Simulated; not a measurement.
# Nb2Sn2O7 (Fd-3m): a sound gap and some common mistakes

Aim: a reference run on Nb2Sn2O7 (Fd-3m), then inputs with one mistake each.

Method: DFT, LDA, plane waves, PAW.

## Step 1: Starting point

It takes space group Fd-3m (No. 227, cubic). Conventional cell: a = 10.761 Å, b = 10.761 Å, c = 10.761 Å, α = 90.00°, β = 90.00°, γ = 90.00°. Nearest to Nb lie 6 O at 2.02 Å. Nearest to Sn lie 2 O at 2.33 Å. O has 2 Nb at 2.02 Å nearest. Nearest to O lie 4 Sn at 2.33 Å. Farther neighbours and most contacts between anions are not listed.

The cell and positions are those that the Materials Project relaxed with its own functionals (PBE, PBE+U or r2SCAN), kept fixed. In the band run's own cell and settings the largest force is 0.46 eV/Å. The default PAW set here is soft_2. Its files were made with PBE.

## Step 2: The sound run: LDA bands

Levels along a band path, at the cheap level, show where the edges lie and whether the meshes to come will hold them.

Input file input.yaml:

```yaml
crystal:
  lattice:
    - [0.0, 5.380295, 5.380295]
    - [5.380295, 0.0, 5.380295]
    - [5.380295, 5.380295, 0.0]
  atoms:
    - { symbol: Nb, position: [0.125, 0.125, 0.125] }
    - { symbol: Nb, position: [0.625, 0.125, 0.125] }
    - { symbol: Nb, position: [0.125, 0.125, 0.625] }
    - { symbol: Nb, position: [0.125, 0.625, 0.125] }
    - { symbol: Sn, position: [0.625, 0.625, 0.125] }
    - { symbol: Sn, position: [0.625, 0.625, 0.625] }
    - { symbol: Sn, position: [0.125, 0.625, 0.625] }
    - { symbol: Sn, position: [0.625, 0.125, 0.625] }
    - { symbol: O, position: [0.061003, 0.438997, 0.061003] }
    - { symbol: O, position: [0.061003, 0.061003, 0.438997] }
    - { symbol: O, position: [0.811003, 0.188997, 0.811003] }
    - { symbol: O, position: [0.061003, 0.438997, 0.438997] }
    - { symbol: O, position: [0.188997, 0.811003, 0.188997] }
    - { symbol: O, position: [0.438997, 0.061003, 0.061003] }
    - { symbol: O, position: [0.188997, 0.188997, 0.811003] }
    - { symbol: O, position: [0.188997, 0.811003, 0.811003] }
    - { symbol: O, position: [0.75, 0.75, 0.75] }
    - { symbol: O, position: [0.811003, 0.188997, 0.188997] }
    - { symbol: O, position: [0.438997, 0.438997, 0.061003] }
    - { symbol: O, position: [0.811003, 0.811003, 0.188997] }
    - { symbol: O, position: [0.5, 0.5, 0.5] }
    - { symbol: O, position: [0.438997, 0.061003, 0.438997] }
kpoints:
  mp_grid: { grid: [4, 4, 4] }
  band_path:
    path:
      - [[0.0, 0.0, 0.0], [0.5, 0.0, 0.5], [0.625, 0.25, 0.625]]
      - [[0.375, 0.375, 0.75], [0.0, 0.0, 0.0], [0.5, 0.5, 0.5], [0.5, 0.25, 0.75], [0.5, 0.0, 0.5]]
    npoints: 10
hamiltonian:
  xc: lda
scf:
  occupations: { method: fermi_dirac, width: 0.02 }
  n_extra_bands: 11
output:
  eigenvalues: true
  forces: true
  stress: true
```

The run is started by

```sh
dft run input.yaml --threads 24 --pin off --max-ram 82944MiB --backend cuda --events-out ev --progress --plain --runs-dir out --devices 1 --max-vram 78GiB
```

Numbers of over 12 decimals in the logs are rounded to 6 here.

The program printed:

```text
scf.n_extra_bands = 11 over 96 filled bands (N_el = 192.0): the run solves 107 bands
GPUs: using 1 of 1 available (devices: 1).
Engine: dft, aarch64-unknown-linux-gnu
Pseudopotentials: kind: paw
Pseudopotential: Nb, paw, valence charge 13, recommended cutoff 420 eV (normal), Nb.paw
Pseudopotential: Sn, paw, valence charge 14, recommended cutoff 420 eV (normal), Sn.paw
Pseudopotential: O, paw, valence charge 6, recommended cutoff 420 eV (normal), O.paw
Functional definition: SPW92
  exchange = slater_x
  correlation = pw_c
[...]
Crystal: 22 atoms, lattice volume = 311.493 Å³
Basis set: ecut = 420 eV, 6081 PW (Γ)
Bands: 107, of which v1, the nominal top of the filled ones, is band 96 counted from 1 (95 counted from 0)
Symmetry: 48 space group operations
Space group: Fd-3m (ITA 227), of the structure as read, at distance tolerance 6.8e-5 Å
k-points: 8 of 64
Non-local potential: Nb, projectors of the file, l = 0: 3, l = 1: 2, l = 2: 2, l = 3: 1
Non-local potential: Sn, projectors of the file, l = 0: 2, l = 1: 2, l = 2: 2, l = 3: 2
Non-local potential: O, projectors of the file, l = 0: 2, l = 1: 2, l = 2: 1
PAW form: soft (Blöchl's): semilocal exchange-correlation on the pseudo side does not see the compensation charge
PAW frozen core: Nb, regenerated for the run's functional, and the local potential with it (the file was generated under x = pbe(κ = 0.804, μ = 0.219515), c = pbe(β = 0.066725))
PAW frozen core: Sn, regenerated for the run's functional, and the local potential with it (the file was generated under x = pbe(κ = 0.804, μ = 0.219515), c = pbe(β = 0.066725))
PAW frozen core: O, regenerated for the run's functional, and the local potential with it (the file was generated under x = pbe(κ = 0.804, μ = 0.219515), c = pbe(β = 0.066725))
PAW one-centre angular grid: Nb, 590 points (default); XC on 64 Gauss nodes
PAW one-centre angular grid: Sn, 590 points (default); XC on 64 Gauss nodes
PAW one-centre angular grid: O, 110 points (default); XC on 64 Gauss nodes
Initial density: superposition of atomic densities (neutral atoms: chi_scale 0, normalization atom), corrected by the library's trained network
Initial wavefunctions: pseudopotential atomic-orbital guess
[...]
Functional: x = slater, c = lda
SCF iter   1: F=—  HF=-49073.409127 eV  |F-HF|=—  |Δ(HF+E_count)|=         —  Δρ=1.86e-2  dr2=1.02e0  ethr=1.77e-3  ⟨swp⟩=6.2  Hψ=3068  notcnv=0
preconditioner: auto → Resta (q_TF=auto, 2.517 Å⁻¹)  ε∞=5.6  [insulator: Δε(μ)=1.082 eV  Ē_g=12.380 eV  σ=0.020 eV  W_gap=1.00  n_scr=64 (ndim 8)  ℏωp=26.6 eV  f_vac=0.037  D(μ)=0.00/eV (n_scr^D=0)  ε∞_Penn≈5.6]
[...]
E_nonlocal   = 1055.608268
  E_hartree    = 4980.636724
  E_xc         = -3222.633629
  E_vxc        = -2539.993547  (∫ρ·V_xc dr)
  E_paw        = -29867.027873  (= ΣΔE_a)
  E_vpaw       = -2330.783762  (= ΣTr[D̂ρ^β])
  E_aug_tail   = 0.034374  (compensation charges beyond the density's cutoff)
  E_ewald      = -14744.265601
  E_core_change = 4.759271  (= ΣΔE_core)
  E_smearing   = -0.000000  (= −TS)
  E_closure    = -0.000000  (closes the sum)
  Σ components = -49073.145598   (vs F -49073.145598, Δ=0.00e0)
--- Forces (eV/Å), atoms counted from 1 ---
  atom   1  Nb     0.00000000    -0.00000000     0.00000000
  atom   2  Nb     0.00000000    -0.00000000    -0.00000000
  atom   3  Nb     0.00000000     0.00000000    -0.00000000
  atom   4  Nb     0.00000000    -0.00000000    -0.00000000
  atom   5  Sn     0.00000000     0.00000000     0.00000000
  atom   6  Sn    -0.00000000    -0.00000000    -0.00000000
  atom   7  Sn    -0.00000000    -0.00000000    -0.00000000
  atom   8  Sn    -0.00000000     0.00000000    -0.00000000
[...]
atom  19  O      0.00000000     0.00000000    -0.46294033
  atom  20  O      0.00000000    -0.00000000     0.46294033
  atom  21  O      0.00000000     0.00000000    -0.00000000
  atom  22  O     -0.00000000    -0.46294033    -0.00000000
  max |Σ_I F_I| component: 1.46e-16 eV/Å
--- Stress (GPa, compression-positive) ---
      -12.470100      -0.000000       0.000000
        0.000000     -12.470100       0.000000
       -0.000000       0.000000     -12.470100
  P = ⅓ Tr σ = -12.4701 GPa (-124.701 kbar)
--- Band table (eV; the first three rows and the last of 8) ---
  k-point 0: bands = ["-46.9639", "-46.9555", "-46.9555", "-46.9555", "-23.2584", "-23.2180", "-23.2180", "-23.2180", "-23.2035", "-23.2035", "-23.0743", "-23.0743", "-23.0743", "-23.0435", "-23.0435", "-23.0435", "-11.6131", "-11.4813", "-11.4813", "-11.4777", "-11.4777", "-11.4777", "-11.4480", "-11.4480", "-11.4480", "-11.3793", "-11.3793", "-11.3793", "-11.3670", "-11.3670", "-11.3242", "-11.3242", "-11.3242", "- [...]
  k-point 1: bands = ["-46.9631", "-46.9564", "-46.9555", "-46.9555", "-23.2455", "-23.2122", "-23.2122", "-23.2031", "-23.1888", "-23.1888", "-23.0919", "-23.0919", "-23.0743", "-23.0728", "-23.0473", "-23.0473", "-11.5850", "-11.4782", "-11.4782", "-11.4759", "-11.4736", "-11.4736", "-11.4511", "-11.4511", "-11.4479", "-11.3825", "-11.3754", "-11.3754", "-11.3643", "-11.3643", "-11.3515", "-11.3315", "-11.3315", "- [...]
  k-point 2: bands = ["-46.9618", "-46.9576", "-46.9555", "-46.9555", "-23.2389", "-23.2109", "-23.2109", "-23.1494", "-23.1434", "-23.1434", "-23.1377", "-23.1377", "-23.1347", "-23.0744", "-23.0492", "-23.0492", "-11.5455", "-11.4756", "-11.4756", "-11.4739", "-11.4663", "-11.4663", "-11.4568", "-11.4568", "-11.4478", "-11.4071", "-11.3731", "-11.3731", "-11.3701", "-11.3536", "-11.3536", "-11.3456", "-11.3456", "- [...]
  k-point 7: bands = ["-46.9597", "-46.9597", "-46.9555", "-46.9555", "-23.2034", "-23.2034", "-23.1907", "-23.1907", "-23.1418", "-23.1418", "-23.1411", "-23.1411", "-23.0938", "-23.0938", "-23.0700", "-23.0700", "-11.4770", "-11.4770", "-11.4739", "-11.4739", "-11.4669", "-11.4669", "-11.4604", "-11.4604", "-11.4549", "-11.4549", "-11.3703", "-11.3703", "-11.3582", "-11.3582", "-11.3513", "-11.3513", "-11.3361", "- [...]
[key lines of the parts left out:]
SCF converged after 9 iterations
Free energy (F): -49073.145598 eV
Fermi energy:    9.830715 eV
```

Elapsed: 2.4 s, on 1 × NVIDIA GB200 (shared by 2 runs) with 24 threads of Arm Neoverse V2, shared host; peak memory 1.2 GiB; 5.8 s of CPU time.

This step gave:

```yaml
pressure: -12.47 GPa
filled_bands: 96
gap: 0.9394 eV
valence_top_at: L
conduction_bottom_at: Γ
least_direct_gap: 1.147 eV
```

The gap is indirect, with the least direct gap 0.21 eV higher. The pressure of -12 GPa says that this functional would shrink the cell; it is kept.

## Step 3: Faulty input 1

Changes to input.yaml since step 2:

```diff
@@ -32,5 +32,9 @@
     path:
-      - [[0.0, 0.0, 0.0], [0.5, 0.0, 0.5], [0.625, 0.25, 0.625]]
-      - [[0.375, 0.375, 0.75], [0.0, 0.0, 0.0], [0.5, 0.5, 0.5], [0.5, 0.25, 0.75], [0.5, 0.0, 0.5]]
-    npoints: 10
+      - [0.0, 0.0, 0.0]
+      - [0.5, 0.0, 0.5]
+      - [0.625, 0.25, 0.625]
+      - [0.375, 0.375, 0.75]
+      - [0.5, 0.5, 0.5]
+      - [0.5, 0.25, 0.75]
+    npoints: 1
 hamiltonian:
@@ -38,4 +42,5 @@
 scf:
-  occupations: { method: fermi_dirac, width: 0.02 }
+  occupations: { method: fermi_dirac, width: 0.05 }
   n_extra_bands: 11
+  max_iter: 60
 output:
@@ -44 +49,2 @@
   stress: true
+total_charge: 1
```

The program printed:

```text
[...]
GPUs: using 1 of 1 available (devices: 1).
[...]
Crystal: 22 atoms, lattice volume = 311.493 Å³
Basis set: ecut = 420 eV, 6081 PW (Γ)
Bands: 107, of which v1, the nominal top of the filled ones, is band 96 counted from 1 (95 counted from 0)
Symmetry: 48 space group operations
[...]
k-points: 8 of 64
[...]
SCF iter   1: F=—  HF=-49082.611301 eV  |F-HF|=—  |Δ(HF+E_count)|=         —  Δρ=1.73e-2  dr2=1.37e0  ethr=1.77e-3  ⟨swp⟩=6.0  Hψ=2994  notcnv=0
[...]
SCF iter   6: F=—  HF=-49082.353429 eV  |F-HF|=—  |Δ(HF+E_count)|=   5.01e-3  Δρ=4.98e-4  dr2=1.42e-3  ethr=1.18e-5  ⟨swp⟩=2.0  Hψ=1473  notcnv=0  defer=16
[...]
SCF iter   8: F=—  HF=-49082.352976 eV  |F-HF|=—  |Δ(HF+E_count)|=   2.82e-4  Δρ=8.84e-5  dr2=6.16e-5  ethr=2.09e-7  ⟨swp⟩=2.0  Hψ=1176  notcnv=0  defer=16
[...]
SCF iter  10: F=-49082.353471 eV  HF=-49082.353471 eV  |F-HF|=7.15e-8  |Δ(HF+E_count)|=   3.33e-8  Δρ=6.44e-6  dr2=9.87e-8  ethr=5.24e-11  ⟨swp⟩=9.5  Hψ=3975  notcnv=0
SCF 1 converged in 10 iterations: F = -49082.353471 eV  dr2 = 9.87e-8
[...]
NSCF: frozen V_eff on 6 k-points
SCF converged after 10 iterations
Free energy (F): -49082.353471 eV
[...]
Internal energy: -49082.252293 eV  (E = F + TS)
E sigma→0 (E₀):  -49082.302882 eV
Entropy (-TS):   -0.101178 eV (-4.599 meV/atom)
Fermi energy:    8.979885 eV
[...]
--- Forces (eV/Å), atoms counted from 1 ---
  atom   1  Nb     0.00000000     0.00000000    -0.00000000
  atom   2  Nb    -0.00000000    -0.00000000     0.00000000
  atom   3  Nb    -0.00000000     0.00000000    -0.00000000
  atom   4  Nb     0.00000000    -0.00000000     0.00000000
  atom   5  Sn     0.00000000     0.00000000     0.00000000
  atom   6  Sn    -0.00000000    -0.00000000    -0.00000000
  atom   7  Sn    -0.00000000     0.00000000    -0.00000000
  atom   8  Sn    -0.00000000    -0.00000000    -0.00000000
[...]
atom  19  O      0.00000000    -0.00000000    -0.28233889
  atom  20  O      0.00000000    -0.00000000     0.28233889
  atom  21  O      0.00000000    -0.00000000    -0.00000000
  atom  22  O     -0.00000000    -0.28233889    -0.00000000
  max |Σ_I F_I| component: 3.94e-16 eV/Å
--- Stress (GPa, compression-positive) ---
      -12.963327       0.000000       0.000000
        0.000000     -12.963327      -0.000000
        0.000000      -0.000000     -12.963327
  P = ⅓ Tr σ = -12.9633 GPa (-129.633 kbar)
--- Band table (eV; the first three rows and the last of 8) ---
[...]
```

Run time: 1.6 s. Hardware: 1 × NVIDIA GB200 (shared by 2 runs) with 24 threads; peak memory 1.1 GiB.

It printed:

```
Fermi energy : 8.980 eV
pressure     : -12.96 GPa
```

What is the fault?

The run ended normally, though the input holds a fault or crude settings.

The fault: a charged cell. The added or removed charge fills or empties states, and the cell is no longer the neutral crystal; it is another system.

## Step 4: Faulty input 2

Changes to input.yaml since step 3:

```diff
@@ -29,12 +29,3 @@
 kpoints:
-  mp_grid: { grid: [4, 4, 4] }
-  band_path:
-    path:
-      - [0.0, 0.0, 0.0]
-      - [0.5, 0.0, 0.5]
-      - [0.625, 0.25, 0.625]
-      - [0.375, 0.375, 0.75]
-      - [0.5, 0.5, 0.5]
-      - [0.5, 0.25, 0.75]
-    npoints: 1
+  mp_grid: { grid: [1, 1, 1] }
 hamiltonian:
@@ -42,5 +33,4 @@
 scf:
-  occupations: { method: fermi_dirac, width: 0.05 }
+  occupations: { method: fermi_dirac, width: 0.02 }
   n_extra_bands: 11
-  max_iter: 60
 output:
@@ -49,2 +39 @@
   stress: true
-total_charge: 1
```

The program printed:

```text
[...]
GPUs: using 1 of 1 available (devices: 1).
[...]
device memory: the entry about to start is reckoned to put 2.5 GiB on a device that reports 169.3 GiB free (of which the cap on the GPU budget leaves the run 78.0 GiB)
GPU FFT provider: cuFFT
GPU libraries: cuBLAS 13.8.1, cuFFT 12.4.0, cuSOLVER 12.3.2
GPU matrix products: emulated (plane waves: as basis.precision tells), large ones in fixed point in workspaces of 1.00 GiB
Crystal: 22 atoms, lattice volume = 311.493 Å³
Basis set: ecut = 420 eV, 6081 PW (Γ)
Bands: 107, of which v1, the nominal top of the filled ones, is band 96 counted from 1 (95 counted from 0)
Symmetry: 48 space group operations
[...]
k-points: 1
[...]
GPU buffer pool allocated for 157464 grid points (all kernels)
GPU transforms: local potential and band sums: pruned to the plane-wave sphere, on 50×50×50
[...]
SCF iter   1: F=—  HF=-49073.580007 eV  |F-HF|=—  |Δ(HF+E_count)|=         —  Δρ=2.90e-2  dr2=2.78e0  ethr=1.77e-3  ⟨swp⟩=6.0  Hψ=380  notcnv=0
[...]
SCF iter   9: F=-49072.849075 eV  HF=-49072.849075 eV  |F-HF|=8.89e-9  |Δ(HF+E_count)|=   1.28e-7  Δρ=3.43e-6  dr2=3.41e-8  ethr=5.21e-11  ⟨swp⟩=11.0  Hψ=401  notcnv=0
SCF 1 converged in 9 iterations: F = -49072.849075 eV  dr2 = 3.41e-8
[...]
SCF converged after 9 iterations
Free energy (F): -49072.849075 eV
[...]
Internal energy: -49072.849045 eV  (E = F + TS)
E sigma→0 (E₀):  -49072.849060 eV
Entropy (-TS):   -0.000030 eV (-0.001 meV/atom)
Fermi energy:    9.761261 eV
[...]
--- Forces (eV/Å), atoms counted from 1 ---
  atom   1  Nb     0.00000000     0.00000000     0.00000000
  atom   2  Nb     0.00000000    -0.00000000    -0.00000000
  atom   3  Nb     0.00000000     0.00000000    -0.00000000
  atom   4  Nb     0.00000000    -0.00000000     0.00000000
  atom   5  Sn     0.00000000    -0.00000000     0.00000000
  atom   6  Sn     0.00000000     0.00000000    -0.00000000
  atom   7  Sn     0.00000000     0.00000000     0.00000000
  atom   8  Sn    -0.00000000     0.00000000    -0.00000000
[...]
atom  19  O      0.00000000     0.00000000    -0.33042842
  atom  20  O     -0.00000000     0.00000000     0.33042842
  atom  21  O     -0.00000000    -0.00000000    -0.00000000
  atom  22  O      0.00000000    -0.33042842     0.00000000
  max |Σ_I F_I| component: 1.67e-16 eV/Å
--- Stress (GPa, compression-positive) ---
      -13.826084      -0.000000       0.000000
       -0.000000     -13.826084       0.000000
        0.000000      -0.000000     -13.826084
  P = ⅓ Tr σ = -13.8261 GPa (-138.261 kbar)
--- Band table (eV) ---
  k-point 0: bands = [... 92 lower, 6.8238, 9.5313, 9.5313, 9.5313, 9.9831, 9.9831, 10.3049, 10.3049, ... 7 higher]
```

It took 1.1 s on 1 × NVIDIA GB200 (shared by 2 runs) with 24 threads; peak memory 0.9 GiB.

It printed:

```
Fermi energy     : 9.761 eV
pressure         : -13.83 GPa
gap              : 0.4517 eV
least direct gap : 0.4517 eV
```

Q: What is the fault?

The run ended normally, though the input holds a fault or crude settings.

The fault: gap read at the zone centre alone. One k point gives a poor density, and only the levels at Γ. The gap by band count reads 0.45 eV against 0.94 eV.

(Continued in part 2 of 2.)

[Paths, hosts, dates, memory and timing lines, banners, echoed tables and standing remarks are left out of the program output.]

[Logs are printed without paths, hosts, clocks, repeated set-up lines and the standing remarks that a program may print on its own settings, such as how far it seeks lower states.]

[Runs of the session that timed out or met a known fault of the program may be left out.]

[Cells called generated may have been cut or substituted from an entry of the Crystallography Open Database or the Materials Project.]

[Hosts, paths, dates, database ids (printed as entryN), source tags and the programs' standing remarks are cut or masked in the printed files.]
